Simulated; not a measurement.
# SnO2 (P4_2/mnm): Cl_O-B_Sn, q = −1, part 2 of 2

Aim: the structure, spin and electronic states of Cl_O-B_Sn in SnO2 (P4_2/mnm) with charge −1. The model is a cell of 72 host atoms with 1 O and 1 Sn taken out and 1 Cl and 1 B put in.

Plane-wave PAW DFT, r2SCAN; relaxation and single points of a defect supercell at fixed charge in a uniform background.

So far: The starting structure; Relaxing the atoms, r2SCAN.

## (2) Relaxing the atoms, r2SCAN (continued)

Level of this step: plane-wave PAW DFT, r2SCAN; relaxation of all atoms of a defect supercell at fixed charge in a uniform background; PAW set soft_1.

The steps of the relaxation:

| step | energy less that of the first step (eV) | largest force component (eV/Å) |
| --- | --- | --- |
| 1 | 0.0000 | 9.2482 |
| 2 | -4.8603 | 2.7366 |
| 3 | -6.9988 | 2.1612 |
| 4 | -7.4051 | 1.3669 |
| 5 | -8.0529 | 1.9488 |
| 6 | -8.7914 | 1.9859 |
| 7 | -9.5908 | 1.8385 |
| 8 | -10.1289 | 0.5559 |
| 9 | -10.1065 | 1.1717 |
| 10 | -10.1664 | 0.5655 |
| 11 | -10.2228 | 0.0867 |
| 12 | -10.2223 | 0.1150 |
| 13 | -10.2252 | 0.0367 |
| 14 | -10.2268 | 0.0149 |

Relaxation steps 9, 12 were tried and not accepted.

The atoms that moved most (Å, from the sites as typed, ahead of the random displacement, the mean shift of all atoms taken out):

| atom | dx | dy | dz | length |
| --- | --- | --- | --- | --- |
| B25 | 0.100 | 1.216 | 0.003 | 1.220 |
| O30 | -0.189 | 0.227 | 0.353 | 0.460 |
| O36 | -0.189 | 0.223 | -0.346 | 0.453 |
| Cl28 | -0.333 | 0.098 | -0.001 | 0.347 |
| O27 | 0.189 | 0.032 | 0.002 | 0.192 |
| O10 | 0.090 | 0.131 | 0.001 | 0.159 |
| O29 | -0.122 | 0.014 | -0.099 | 0.158 |
| O35 | -0.123 | 0.015 | 0.096 | 0.157 |

The largest force component ends at 0.0149 eV/Å, within the tolerance of 0.02 eV/Å. The energy fell by 10.23 eV, counted from the randomly displaced start.

The atoms nearest to the centre after the run:

| atom | distance (Å) |
| --- | --- |
| Cl28 | 0.747 |
| B25 | 2.039 |
| O30 | 2.249 |
| O36 | 2.253 |
| O29 | 2.462 |
| O35 | 2.464 |
| O27 | 2.979 |
| Sn62 | 2.984 |
| Sn68 | 2.985 |

Among the atoms that came to bonding distance: O27–B25 1.39 Å (from 2.06); O30–B25 1.40 Å (from 2.07); O36–B25 1.41 Å (from 2.07).

## (3) Single point

The relaxed structure is kept and the sampling changed to a 2×2×2 shifted mesh. This run also reports how far each state near the gap is spread, and the spin density at the nuclei.

The sampling is now a 2×2×2 shifted mesh.

Input file qm1_M1.point/input.yaml:

```yaml
crystal:
  checkpoint: "../qm1_M1.relax.run"
  host: checkpoint
total_charge: -1
basis:
  ecutwfc: 500
  xc_grid: 2
hamiltonian:
  xc: r2scan
  pseudopotentials: { kind: paw, paw: { folder: soft_1 } }
kpoints:
  mp_grid: { grid: [2, 2, 2], shift: [0.5, 0.5, 0.5] }
magnetization:
  spin_polarized: true
  initial_magnetization: 1
  spin_locking: { lock_magnetization: hard }
scf:
  occupations: { method: fermi_dirac, width: 0.01 }
  max_iter: 80
output:
  forces: true
  eigenvalues: true
  charged_corrections:
    epsilon: [4.6, 4.6, 4.91]
    static_epsilon: [13.48, 13.48, 10.42]
    defect_position: [0.326486, 0.673514, 0.5]
  eigenstates: { localisation: true }
  populations: true
  efg: {}
  band_densities: [{ bands: [v1, v1] }, { bands: [c1, c1] }]
  write_density: true
  write_potential: true
  volumetric_format: npy
  elf: true
checkpoint:
  read: "../qm1_M1.relax.run"
  write: "../qm1_M1.point.run"
  compress: false
  write_wavefunctions: false
  write_every: 100000
```

Launch:

```console
$ dft run input.yaml --threads 4 --pin off --max-ram 15073MiB --backend cpu --events-out ev --progress --plain --runs-dir out
```

Numbers of over 12 decimals in the logs are rounded to 6 here.

The program printed:

```text
[...]
crystal.checkpoint: the structure is that of <dir>, a `relax` run, at its step 14: its result, under r2scan at a charge of -1 e; 72 atoms read, 0 with a starting moment; crystal.structure_sha256 for this input is
Sn: output.efg is read without spin–orbit coupling, which moves field gradients at and beside such atoms by some per cent and up to a factor of two; PAW files take it under magnetization.noncollinear and magnetization.spin_orbit
[...]
Crystal: 72 atoms, lattice volume = 869.415 Å³
Basis set: ecut = 500 eV, 22119 PW (Γ), exchange–correlation on 144×144×144 points (8 copies of the dense FFT grid, shifted against one another)
Bands: 380, of which v1, the nominal top of the filled ones, is band 308 counted from 1 (307 counted from 0)
Symmetry: 1 space group operations
[...]
k-points: 4 of 8 (time reversal used)
[...]
Stability of the state it starts from, as read at its close in the collinear treatment: not read, because the mixer in use, unlike msr1, does not test its closes by its own steps (another_mixer); its run was given moments
Starting moments: Σ|m| = 1 μB on 72 of 72 sites; this step starts from the density that it was given
[...]
SCF iter   8: F=-166851.951462 eV  HF=-166851.951462 eV  |F-HF|=2.89e-8  |Δ(HF+E_count)|=   1.28e-8  Δρ=1.17e-6 (↑1.08e-6 ↓1.17e-6)  dr2=2.16e-8  dr2_τ=3.32e-10  dr2_m=1.39e-10  M=1.000 μB ∫|m|=1.059 μB  ethr=1.17e-11  ⟨swp⟩=8.0  Hψ=15920  notcnv=0
SCF 1 converged in 8 iterations: F = -166851.951462 eV  dr2 = 2.16e-8
[...]
this state was not tested for a lower state beside it, because the mixer in use, unlike msr1, does not test its closes by its own steps (another_mixer; see scf.mixing.algorithm and scf.lower_state_search)
SCF converged after 8 iterations
Magnetization: 1.0000 μB (308.0000 up, 307.0000 down)
Absolute magnetization: 1.0421 μB (∫|ρ↑−ρ↓|, with the PAW one-centre terms)
[...]
Per-site moments (μB) at R_I (Å): [(0.00695748, 0.842352), (0.00801564, 0.846203), (0.00662331, 0.842352), [... 69 left out ...]
Free energy (F): -166851.951462 eV
[...]
Internal energy: -166851.951462 eV  (E = F + TS)
E sigma→0 (E₀):  -166851.951462 eV
Fermi energy:    11.588016 (↑ 12.224949, ↓ 10.332194) eV
[...]
--- Forces (eV/Å), atoms counted from 1 ---
  atom   1  Sn    -0.00678945     0.00329617     0.00518338
  atom   2  Sn     0.00036274    -0.00788110    -0.00235231
  [... 16 atoms left out ...]
  atom  19  Sn    -0.01729188    -0.00274809     0.01067420
  [... 5 atoms left out ...]
  atom  25  B     -0.03763514     0.00496957     0.00120663
  [... 1 atom left out ...]
  atom  27  O      0.02998645     0.00172088     0.00513450
  atom  28  Cl    -0.00347280    -0.00817274    -0.00301153
  atom  29  O      0.01889017     0.01526478     0.00153714
  atom  30  O      0.00836257    -0.01899862    -0.04268885
  [... 4 atoms left out ...]
  atom  35  O      0.01276126     0.00781228     0.00750119
  atom  36  O     -0.00013150     0.00390584     0.00532409
  [... 25 atoms left out ...]
  atom  62  Sn    -0.00500972     0.00517412    -0.00572368
  [... 5 atoms left out ...]
  atom  68  Sn    -0.00301671     0.01381892     0.01444506
  [... 4 atoms left out ...]
  max |Σ_I F_I| component: 6.51e-4 eV/Å
--- PAW observables at the nuclei: V_zz in 10²¹ V/m², potentials from the cell's mean, atoms counted from 1 ---
  [... 36 lines on atoms farther from the defect left out ...]
  atom  19  Sn V_zz =   +17.668742   η = 0.7724   by run symmetry: allowed
            electrostatic potential = -8174.809134 V   contact ρ = 1310766.988960 e/Å³   contact ρ_s (e/Å³): all electrons +6.760145, valence +6.610784
  [... 10 lines on atoms farther from the defect left out ...]
  atom  25  B  V_zz =    +2.663379   η = 0.1022   by run symmetry: allowed
[...]
atom  27  O  V_zz =    -7.146724   η = 0.7893   by run symmetry: allowed
[...]
atom  28  Cl V_zz =   -14.075024   η = 0.2031   by run symmetry: allowed
[...]
atom  29  O  V_zz =   +11.925248   η = 0.4332   by run symmetry: allowed
[...]
atom  30  O  V_zz =   -10.206159   η = 0.6038   by run symmetry: allowed
[...]
atom  35  O  V_zz =   +11.866360   η = 0.4367   by run symmetry: allowed
[...]
atom  36  O  V_zz =   -10.238912   η = 0.5938   by run symmetry: allowed
[...]
atom  62  Sn V_zz =    +5.617211   η = 0.2857   by run symmetry: allowed
[...]
atom  68  Sn V_zz =    +5.634021   η = 0.2671   by run symmetry: allowed
[...]
F Makov-Payne    = n/a  (the rows are of the electrons' constant alone; dft place-levels tells what screens the charge)
[...]
--- Band table (eV; the first three rows and the last of 8) ---
[...]
[... further k-points left out ...]
--- Löwdin populations: 72 sites ---
  site symbol       q [e]    m [muB]
     0     Sn     12.1714     0.0233
     1     Sn     12.1645     0.0262
  [... 16 atoms left out ...]
    18     Sn     12.1957     0.0370
  [... 5 atoms left out ...]
    24      B      2.3555     0.0045
  [... 1 atom left out ...]
    26      O      6.6151     0.0071
    27     Cl      7.1359     0.0131
    28      O      6.8984     0.0108
    29      O      6.6490     0.0083
  [... 4 atoms left out ...]
    34      O      6.8987     0.0108
    35      O      6.6490     0.0082
  [... 25 atoms left out ...]
    61     Sn     12.2554     0.0246
  [... 5 atoms left out ...]
    67     Sn     12.2554     0.0245
  [... 4 atoms left out ...]
  spilling = 0.005174 (of n_electrons = 615.000000)
--- Band densities, each state counted as filled ---
  window                                       electrons  max residual (eV)  cut levels
  bands: [v1, v1]                    1.000000 + 1.000000             2.1e-4           0
  bands: [c1, c1]                    1.000000 + 1.000000             1.1e-4           0
```

Wall time 7.4 min (4 threads of Arm Neoverse V2, shared host); peak memory 7.6 GiB; 28 min of CPU time.

In the SCF lines HF is the Harris–Foulkes energy and dr2 the Hartree energy of the density residual, in eV; the loop may stop once dr2 is under the threshold and the program's other checks hold. Hψ counts applications of the Hamiltonian.

Under r2SCAN at a 2×2×2 shifted mesh the largest force component on this structure is 0.04 eV/Å.

From eigenstates.tsv, first k-point; energies on the run's zero. The participation number counts the atoms that a state is spread over, of 72; bands count from 0.

| spin | band | energy (eV) | occupation | participation | largest share on | share |
| --- | --- | --- | --- | --- | --- | --- |
| down | 301 | 8.270 | 1.00 | 27.3 | Cl28 | 0.09 |
| down | 302 | 8.464 | 1.00 | 42.2 | O35 | 0.05 |
| down | 303 | 8.697 | 1.00 | 6.8 | O29 | 0.28 |
| down | 304 | 8.766 | 1.00 | 4.0 | O35 | 0.37 |
| down | 305 | 8.928 | 1.00 | 3.8 | O29 | 0.39 |
| down | 306 | 9.054 | 1.00 | 4.3 | O35 | 0.37 |
| down | 307 | 11.606 | 0.00 | 67.2 | Sn19 | 0.03 |
| down | 308 | 12.968 | 0.00 | 44.3 | Sn31 | 0.07 |
| down | 309 | 13.109 | 0.00 | 56.7 | Sn62 | 0.04 |
| down | 310 | 13.353 | 0.00 | 56.0 | Sn50 | 0.05 |
| down | 311 | 13.694 | 0.00 | 50.6 | Sn19 | 0.06 |
| up | 302 | 8.446 | 1.00 | 42.1 | O35 | 0.05 |
| up | 303 | 8.676 | 1.00 | 6.9 | O29 | 0.28 |
| up | 304 | 8.745 | 1.00 | 4.0 | O35 | 0.37 |
| up | 305 | 8.910 | 1.00 | 3.8 | O29 | 0.39 |
| up | 306 | 9.036 | 1.00 | 4.3 | O35 | 0.37 |
| up | 307 | 11.553 | 1.00 | 67.1 | Sn19 | 0.03 |
| up | 308 | 12.908 | 0.00 | 42.5 | Sn31 | 0.08 |
| up | 309 | 13.060 | 0.00 | 55.8 | Sn62 | 0.04 |
| up | 310 | 13.305 | 0.00 | 55.9 | Sn50 | 0.05 |
| up | 311 | 13.639 | 0.00 | 50.6 | Sn19 | 0.06 |
| up | 312 | 13.923 | 0.00 | 39.9 | Sn19 | 0.09 |

Under r2SCAN at the first k-point of a 2×2×2 shifted mesh, the highest filled state is spin up, spread over 67 of 72 atoms, and the lowest empty one, 0.05 eV above it, is spin down, spread over 67 of 72 atoms.

Valence electrons by atom (Löwdin), nearest atoms first, with the excess over far atoms of the same element, which can also hold differences between inequivalent host sites (the log counts sites from 0):

| atom | distance from the centre (Å) | electrons | excess |
| --- | --- | --- | --- |
| Cl28 | 0.75 | 7.136 | - |
| B25 | 2.04 | 2.356 | - |
| O30 | 2.25 | 6.649 | -0.219 |
| O36 | 2.25 | 6.649 | -0.219 |
| O29 | 2.46 | 6.898 | 0.030 |
| O35 | 2.46 | 6.899 | 0.030 |
| O27 | 2.98 | 6.615 | -0.253 |
| Sn62 | 2.98 | 12.255 | 0.082 |

The atoms' spheres hold 0.57 of the 1 μB, none over 0.02 μB.

Isotropic hyperfine couplings from the contact spin densities (Fermi contact term with core polarisation, no dipolar part), the largest:

| atom | isotope | distance from the centre (Å) | contact spin density (e/Å³) | A (MHz) |
| --- | --- | --- | --- | --- |
| Sn38 | 119Sn | 5.90 | 6.80 | -1688.0 |
| Sn19 | 119Sn | 3.31 | 6.76 | -1679.1 |
| Sn31 | 119Sn | 3.31 | 6.67 | -1656.4 |
| Sn56 | 119Sn | 5.32 | 6.43 | -1596.9 |
| Sn67 | 119Sn | 5.20 | 5.75 | -1427.4 |
| Sn55 | 119Sn | 5.19 | 5.74 | -1424.8 |
| Sn50 | 119Sn | 3.88 | 5.73 | -1422.4 |
| Sn44 | 119Sn | 3.87 | 5.71 | -1418.8 |
| Sn2 | 119Sn | 6.49 | 5.60 | -1391.6 |
| Sn37 | 119Sn | 6.59 | 5.57 | -1383.7 |

Spin density in the ab plane at fractional z = 0.500, through the centre, with atoms of Sn and O and B and Cl within 0.45 Å of it.

Values in units of 1e-2 e/Å³, 13 rows by 16 columns, each cell a mean:
```
 0.0  1.0  0.4  0.0  0.1  0.1  0.0  0.1  0.0  0.9  0.4  0.0  0.0  0.0  0.0  0.1
 0.0  0.7  0.2  0.1  0.2  0.1  0.0  0.0  0.1  0.9  0.4  0.1  0.2  0.2  0.1  0.0
 0.0  0.0  0.0  0.2  0.2  0.1  0.0  0.0  0.0  0.0  0.2  0.2  0.1  0.3  0.1  0.0
 0.0  0.0  0.0  0.1  0.1  0.1  0.0  0.0  0.0  0.1  0.3  0.1 -0.1  0.2  0.1  0.0
 0.0  0.0  0.0  0.0  0.2  0.3  0.4  0.3  0.0  0.0  0.1  0.3  0.2  0.1  0.6  0.2
 0.0  0.0  0.0  0.0  0.0  0.2  1.1  0.4  0.0  0.0  0.0  0.0  0.0  0.2  1.1  0.3
 0.0  0.1  0.0  0.0  0.0  0.1  0.1  0.0  0.0  0.1  0.0  0.0  0.0  0.0  0.0  0.0
 0.1  1.2  0.4  0.0  0.1  0.1  0.0  0.0  0.1  1.2  0.6  0.0  0.1  0.1  0.1  0.0
 0.0  0.3  0.1  0.2  0.3  0.3  0.1  0.0  0.0  0.3  0.1  0.2  0.3  0.3  0.1  0.0
 0.0  0.0  0.2  0.0 -0.2  0.3  0.1  0.0  0.0  0.0  0.2  0.1 -0.3  0.3  0.2  0.0
 0.0  0.1  0.2  0.3  0.2  0.2  0.1  0.1  0.0  0.1  0.2  0.3  0.2  0.2  0.1  0.0
 0.0  0.0  0.1  0.1  0.1  0.1  1.4  0.7  0.0  0.1  0.1  0.2  0.1  0.1  1.1  0.5
 0.0  0.0  0.0  0.0  0.0  0.0  0.2  0.1  0.0  0.0  0.0  0.0  0.0  0.0  0.5  0.2
```
Columns run along a (9.5 Å), rows up along b (9.5 Å). Atoms in or near the plane, at fractional coordinates: Sn at (0.25, 0.25), O at (0.10, 0.40), O at (0.41, 0.11), B at (0.26, 0.88), O at (0.12, 0.91), Cl at (0.37, 0.61), Sn at (0.76, 0.25), O at (0.60, 0.40), O at (0.91, 0.09), Sn at (0.75, 0.75), O at (0.60, 0.90), O at (0.90, 0.59).

ELF of down spins in the ab plane at fractional z = 0.500, through the centre, with atoms of Sn and O and B and Cl within 0.45 Å of it. It is the smooth field of the valence electrons, not physical close to the nuclei.

Values, 13 rows by 16 columns, each cell a mean:
```
0.35 0.72 0.73 0.62 0.16 0.14 0.06 0.09 0.50 0.70 0.80 0.45 0.03 0.09 0.20 0.11
0.54 0.75 0.71 0.60 0.05 0.26 0.07 0.09 0.71 0.68 0.74 0.38 0.11 0.08 0.03 0.03
0.17 0.48 0.48 0.28 0.15 0.15 0.04 0.03 0.30 0.52 0.34 0.11 0.08 0.16 0.07 0.02
0.03 0.01 0.02 0.03 0.25 0.55 0.64 0.44 0.06 0.05 0.14 0.07 0.03 0.17 0.28 0.22
0.24 0.01 0.01 0.10 0.77 0.77 0.70 0.81 0.25 0.03 0.08 0.13 0.19 0.59 0.73 0.76
0.23 0.05 0.03 0.12 0.81 0.77 0.63 0.71 0.21 0.05 0.04 0.03 0.29 0.80 0.61 0.73
0.25 0.59 0.57 0.14 0.30 0.62 0.57 0.26 0.24 0.58 0.59 0.20 0.08 0.43 0.53 0.26
0.71 0.59 0.78 0.42 0.06 0.05 0.05 0.12 0.68 0.60 0.77 0.48 0.06 0.04 0.03 0.14
0.66 0.76 0.60 0.20 0.14 0.14 0.05 0.08 0.61 0.77 0.65 0.23 0.14 0.14 0.05 0.10
0.11 0.21 0.17 0.04 0.01 0.15 0.13 0.10 0.08 0.20 0.17 0.07 0.01 0.14 0.10 0.04
0.15 0.03 0.11 0.14 0.12 0.36 0.71 0.75 0.28 0.03 0.11 0.14 0.10 0.27 0.58 0.57
0.39 0.03 0.04 0.07 0.17 0.73 0.60 0.74 0.42 0.03 0.04 0.07 0.19 0.72 0.61 0.78
0.18 0.23 0.30 0.12 0.07 0.40 0.65 0.49 0.16 0.25 0.26 0.06 0.13 0.69 0.76 0.63
```
Columns run along a (9.5 Å), rows up along b (9.5 Å). Atoms in or near the plane, at fractional coordinates: Sn at (0.25, 0.25), O at (0.10, 0.40), O at (0.41, 0.11), B at (0.26, 0.88), O at (0.12, 0.91), Cl at (0.37, 0.61), Sn at (0.76, 0.25), O at (0.60, 0.40), O at (0.91, 0.09), Sn at (0.75, 0.75), O at (0.60, 0.90), O at (0.90, 0.59).

Electrostatic potential energy in the ab plane at fractional z = 0.500, through the centre, with atoms of Sn and O and B and Cl within 0.45 Å of it. With pseudopotentials it is smooth inside the atoms' cores, unlike the true potential.

Ten even steps from '_' (-30 eV) to '@' (17 eV), each cell a mean:
```
%%%%++==**%%####%%%%@@%%%%%%%%**==**@@@@@@@@@@@@@@%%%%
%%**..__..++::..==##%%@@%%%%**..__..##@@@@@@@@@@@@@@%%
@@**..____::______**%%@@@@@@**..____**%%%%%%%%@@@@@@@@
@@@@**==++++..__::##@@@@@@@@@@**--++##++--==**%%@@@@@@
@@@@@@@@@@%%**++##%%@@@@@@@@@@@@%%##----==----**%%@@@@
@@@@@@@@@@@@%%%%%%@@@@@@@@@@@@@@%%**::##@@%%::++%%@@@@
@@@@@@@@@@@@@@@@%%%%%%@@@@@@@@@@%%**::**@@##::**%%@@@@
@@@@@@@@@@@@@@%%**--::++%%@@@@@@%%##==::::::==##%%@@@@
@@@@@@@@@@@@@@##::______++%%@@@@@@%%##******##--..--%%
@@@@@@@@@@@@@@##..______==%%@@@@@@@@@@%%%%%%**____..**
%%@@@@@@@@@@@@%%++..__::**%%%%%%@@@@@@@@@@@@%%::__::##
%%%%@@@@@@@@@@@@%%##**##%%%%%%%%@@@@@@@@@@@@@@%%##%%%%
%%##++**@@@@@@@@@@@@@@%%%%%%%%**++##@@@@@@@@@@@@@@@@%%
%%--__..++@@@@@@@@@@@@@@@@%%**..__..##@@@@@@@@@@@@@@@@
%%::____==%%%%##%%%%@@@@@@@@**..____**%%%%%%%%@@@@@@@@
@@##----**++----==##%%@@@@@@@@++--==##++====**%%@@@@@@
@@@@@@%%++::++++::==##@@@@@@@@@@%%##==::==--::**%%@@@@
@@@@@@##--==@@@@++--##@@@@@@@@@@%%##::**@@@@--==%%@@@@
@@@@@@%%==--####--==##@@@@@@@@@@%%##::++@@%%::++%%@@@@
@@@@@@%%##--::::--****++##@@@@@@@@%%++::::::--##%%%%@@
@@@@@@@@%%##****##**..__::##@@@@@@%%%%******##==..--##
@@@@@@@@@@%%%%%%@@**..__..##@@@@@@@@@@%%%%%%##..____==
%%%%@@@@@@@@@@@@@@%%++--++%%%%%%@@@@@@@@@@@@@@--__..++
%%%%%%@@@@@@@@@@@@@@@@%%%%%%%%%%@@@@@@@@@@@@@@%%####%%
```
Columns run along a (9.5 Å; values clipped at the 3rd and 97th percentile), rows up along b (9.5 Å). Atoms in or near the plane, at fractional coordinates: Sn at (0.25, 0.25), O at (0.10, 0.40), O at (0.41, 0.11), B at (0.26, 0.88), O at (0.12, 0.91), Cl at (0.37, 0.61), Sn at (0.76, 0.25), O at (0.60, 0.40), O at (0.91, 0.09), Sn at (0.75, 0.75), O at (0.60, 0.90), O at (0.90, 0.59).

From the caveats of place-levels on the r2SCAN run of this state at a 2×2×2 shifted mesh, each cut to its opening words:

- charge −1 (1 μB): how wide its charge is, is not read beside other atoms or cores, and a band state would take no correction
- charge −1 (1 μB): a band-filling correction moves a carrier to the host's band edge, which changes its energy by -0.884 eV
- charge −1 (1 μB): the far atoms show a dipole or second moment of the defect's charge, for which the correction takes or leaves out 0.209 eV: further moments aren't read, and [...]
- charge −1 (1 μB): its displacements don't fall off away from the defect: farther atoms stand 0.034 Å off the host's places
- charge −1 (1 μB): flagged: stability check not made

## (4) Summary of results

| Quantity | Value |
| --- | --- |
| charge | −1 |
| total moment | 1.00 μB, locked in the input |
| energy gained in the first finished relaxation of this state as set up | 10.23 eV, from the randomly displaced start |
| largest displacement from the ideal sites | 1.22 Å |
| atoms nearest to the centre | Cl 0.75, B 2.04, O 2.25, O 2.25, O 2.46, O 2.46 Å |
| highest filled state at the first k-point | spin up, spread over 67 of 72 atoms |
| lowest empty state at the first k-point | 0.05 eV above it, spin down, spread over 67 of 72 atoms |

**Reading.** At charge −1 the cell relaxes by 10.23 eV from its start (a figure that depends in part on that start) in its first finished relaxation; after the last one (r2SCAN) atoms stand up to 1.22 Å from the ideal sites; at the first k-point the highest filled state is spread over 67 of 72 atoms and the lowest empty one lies 0.05 eV above it. place-levels (r2SCAN) holds charge −1 at 1 μB, and puts (0/−1) at 1.80 eV (with band filling) above the valence top, with a gap of 1.80 eV. The energy fell by 10.227 eV from the randomly displaced start; against the sites as typed, B25 ends farthest off, by 1.22 Å, once the mean shift is taken out. Against a neutral run at the same places, place-levels reads the difference in charge as wide (3.77 Å where it is widest against the cell, wide from 1.66 Å); the carrier so read can be that of either run. Under r2SCAN at a 2×2×2 shifted mesh, the place-levels run that reads this state adds a band-filling term of -0.88 eV, which it does where it finds carriers beyond a band edge of the host. Under r2SCAN the spin or a carrier reads as spread out; as far as it is, those hyperfine couplings shrink as the cell grows and aren't those of a centre alone. What this leaves open: r2SCAN makes the gap too small and tends to spread out bound carriers; spin–orbit coupling, which can matter with heavy atoms, is left out.

[Logs are printed without paths, hosts, clocks, repeated set-up lines and the standing remarks that a program may print on its own settings, such as how far it seeks lower states.]

[Hosts, paths, dates, database ids (printed as entryN), source tags and the programs' standing remarks are cut or masked in the printed files.]

[A defect's name tells the site on which it was built; relaxed atoms can leave that site.]

[For some hosts the program warned that the k-mesh of the response run may be too coarse for force constants and the static dielectric constant; such warnings are not shown here.]
